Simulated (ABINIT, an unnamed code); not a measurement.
# Sr2GaSbO6 (Fm-3m): G0W0 on several meshes in ABINIT, part 2 of 2

Wanted: mesh dependence of G0W0 for Sr2GaSbO6 (Fm-3m).

ABINIT 10.8.3; LDA and many-body steps on it, plane waves. Known limits of the many-body steps: not at the basis limit; no spin-orbit coupling; coarse k mesh.

So far. Step 4 (2×2×2): The gap on the mesh goes from 0.56 eV to 2.43 eV, a correction of +1.87 eV. Step 5 (Empty states on the mesh, 4×4×4 mesh, 146 bands): On this mesh the gap is 0.559 eV.

### Step 7. 4×4×4

This step: G0W0 on LDA, plane waves, norm-conserving pseudopotentials.

Contents of run.abi:

```
acell 3*1.0 Angstrom
rprim 
  -0.000000000000 3.988719000000 3.988719000000
  3.988719000000 0.000000000000 3.988719000000
  3.988719000000 3.988719000000 0.000000000000
ntypat 4
znucl 38 31 51 8
natom 10
typat 1 1 2 3 4 4 4 4 4 4
xred 
  0.250000000000 0.250000000000 0.250000000000
  0.750000000000 0.750000000000 0.750000000000
  0.000000000000 0.000000000000 0.000000000000
  0.500000000000 0.500000000000 0.500000000000
  0.749888000000 0.250112000000 0.749888000000
  0.250112000000 0.250112000000 0.749888000000
  0.749888000000 0.749888000000 0.250112000000
  0.749888000000 0.250112000000 0.250112000000
  0.250112000000 0.749888000000 0.250112000000
  0.250112000000 0.749888000000 0.749888000000
pp_dirpath "pseudos"
pseudos "Sr.upf, Ga.upf, Sb.upf, O.upf"
ecut 45
ngkpt 4 4 4
nshiftk 1
shiftk 0 0 0
kptopt 1
chksymbreak 0
istwfk *1
occopt 1
irdwfk 1
optdriver 4
nband 134
gwcalctyp 0
ecutsigx 45
symsigma 1
nkptgw 1
kptgw 
  0.0000000000 0.0000000000 0.0000000000
bdgw 
  48 53
ecuteps 4.2
irdscr 1
ppmodel 1
indata_prefix "in"
outdata_prefix "out"
tmpdata_prefix "tmp"
```

Launch:

```console
OMP_NUM_THREADS=1 mpirun -n 4 abinit run.abi > log
```

Numbers of over 12 decimals in the logs are rounded to 6 here.

The program printed:

```text
.Version 10.8.3 of ABINIT. v10.8.2 released Aug 2026.

 Symmetries : space group Fm -3 m (#225); Bravais cF (face-center cubic)
[... echo of the input left out ...]
== DATASET  1 ==================================================================
-   mpi_nproc: 4, omp_nthreads: 1 (-1 if OMP is not activated)

--- !DatasetInfo
iteration_state: {dtset: 1, }
dimensions: {natom: 10, nkpt: 8, mband: 134, nsppol: 1, nspinor: 1, nspden: 1, mpw: 12392, }
cutoff_energies: {ecut:  45.0, pawecutdg:  -1.0, }
electrons: {nelect:   1.00000000E+02, charge:   0.00000000E+00, occopt:   1.00000000E+00, tsmear:   1.00000000E-02, }

 SIGMA: Calculation of the GW corrections

 Based on a program developped by R.W. Godby, V. Olevano, G. Onida, and L. Reining.
 Incorporated in ABINIT by V. Olevano, G.-M. Rignanese, and M. Torrent.
.Using double precision arithmetic ; gwpc =  8

[... cell and pseudopotentials left out ...]
--------------------------------------------------------------------------------

 ==== K-mesh for the wavefunctions ====
 Number of points in the irreducible wedge :     8
[... list of points left out ...]
 Together with 48 symmetry operations and time-reversal symmetry
 yields    64 points in the full Brillouin Zone.

 ==== Q-mesh for screening function ====
 Number of points in the irreducible wedge :     8
[... list of points left out ...]
 Together with 48 symmetry operations and time-reversal symmetry
 yields    64 points in the full Brillouin Zone.

 vcoul_init : cutoff-mode = AUXILIARY_FUNCTION
 q-points for optical limit:   1
     1)      0.000010    0.000020    0.000030
 setmesh: FFT mesh size selected  =    72x   72x   72
          total number of points  =       373248

 Number of electrons calculated from density =  100.0000; Expected =  100.0000
[...]
number of k-points in BZ                           64
 number of q-points in BZ                           64
 number of frequencies for dSigma/dE                 9
 frequency step for dSigma/dE [eV]                0.25
 number of omega for Sigma on real axis              0
 max omega for Sigma on real axis  [eV]           0.00
 zcut for avoiding poles [eV]                     0.10

 EPSILON^-1 parameters (SCR file):
 dimension of the eps^-1 matrix on file            339
 dimension of the eps^-1 matrix used               339
 number of plane-waves for wavefunctions         12339
 number of bands                                   134
 number of q-points in IBZ                           8
 number of frequencies                               2
 number of real frequencies                          1
 number of imag frequencies                          1

 matrix elements of self-energy operator (all in [eV])

 Perturbative Calculation

--- !SelfEnergy_ee
iteration_state: {dtset: 1, }
kpoint     : [   0.000,    0.000,    0.000, ]
spin       : 1
KS_gap     :    0.559
QP_gap     :    2.637
Delta_QP_KS:    2.077
data: !SigmaeeData |
     Band     E0 <VxcDFT>   SigX SigC(E0)      Z dSigC/dE  Sig(E)    E-E0       E
       48   6.461 -19.925 -25.554   5.294   0.785  -0.274 -20.188  -0.263   6.198
       49   6.461 -19.925 -25.554   5.294   0.785  -0.274 -20.188  -0.263   6.198
       50   6.461 -19.925 -25.554   5.294   0.785  -0.274 -20.188  -0.263   6.198
       51   7.020 -17.729 -13.364  -2.197   0.837  -0.195 -15.915   1.814   8.834
       52  11.720 -10.809  -5.331  -3.514   0.863  -0.159  -9.114   1.695  13.416
       53  11.720 -10.809  -5.331  -3.514   0.863  -0.159  -9.114   1.695  13.416

== END DATASET(S) ==============================================================
================================================================================

 -outvars: echo values of variables after computation  --------
           etotal      0.0000000000E+00
            nband         134
             nkpt           8
          spgroup         225
 [... the other variables as echoed above ...]

 Calculation completed.
```

This step gave:

| Property | Result |
| --- | --- |
| G0W0 gap on the points computed | 2.636 eV |
| starting gap on the mesh | 0.5595 eV |
| k of the valence top | 0, 0, 0 |
| k of the conduction bottom | 0, 0, 0 |
| Z at the valence top | 0.785 |
| Z at the conduction bottom | 0.837 |
| least direct G0W0 gap on the computed points | 2.636 eV |

Against G0W0 in ABINIT (2×2×2 mesh, 134 bands, screening to 114.3 eV, Godby-Needs plasmon pole), the gap moves by +0.208 eV.

### Step 8. The runs together

```csv
run,mesh,bands,screening cutoff (eV),DFT gap (eV),gap on the mesh (eV),direct (eV),ε∞ used
2×2×2,2×2×2,134,114.3,0.559,2.428,2.428,9.40
4×4×4,4×4×4,134,114.3,0.559,2.636,2.636,4.89
```

### Step 9. What came out

```
2×2×2        : 2.428 eV
4×4×4        : 2.636 eV
known limits : not at the basis limit; no spin-orbit coupling; coarse k mesh
```

**Reading.** 4×4×4: +0.208 eV against 2×2×2. Bands and cutoff are finite, so the gap is not at the basis limit. The miss can reach some tenths of an eV and take either sign; the mesh is an error of its own. In the G0W0 runs levels were corrected at 1 k point alone, so a gap called «on the mesh» is the least over those, and an edge elsewhere would be missed. The 2×2×2 mesh is coarse for this cell, which bears on the long-range parts of exchange and screening. The many-body steps are scalar-relativistic: spin-orbit coupling is not in them.

[Paths, hosts, dates, memory and timing lines, banners, echoed tables and standing remarks are left out of the program output.]

[Logs are printed without paths, hosts, clocks, repeated set-up lines and the standing remarks that a program may print on its own settings, such as how far it seeks lower states.]

[Runs of the session that timed out or met a known fault of the program may be left out.]

[Hosts, paths, dates, database ids (printed as entryN), source tags and the programs' standing remarks are cut or masked in the printed files.]

[G0W0 gaps are taken among the corrected bands and points alone; a level outside them can change the order at an edge.]

[Where the unnamed code stands beside ABINIT at settings called matched, ABINIT's density can come from a denser mesh and the files from another edition; pairs whose starting gaps differed by over 0.03 eV were left out, so agreement reads better than it is.]
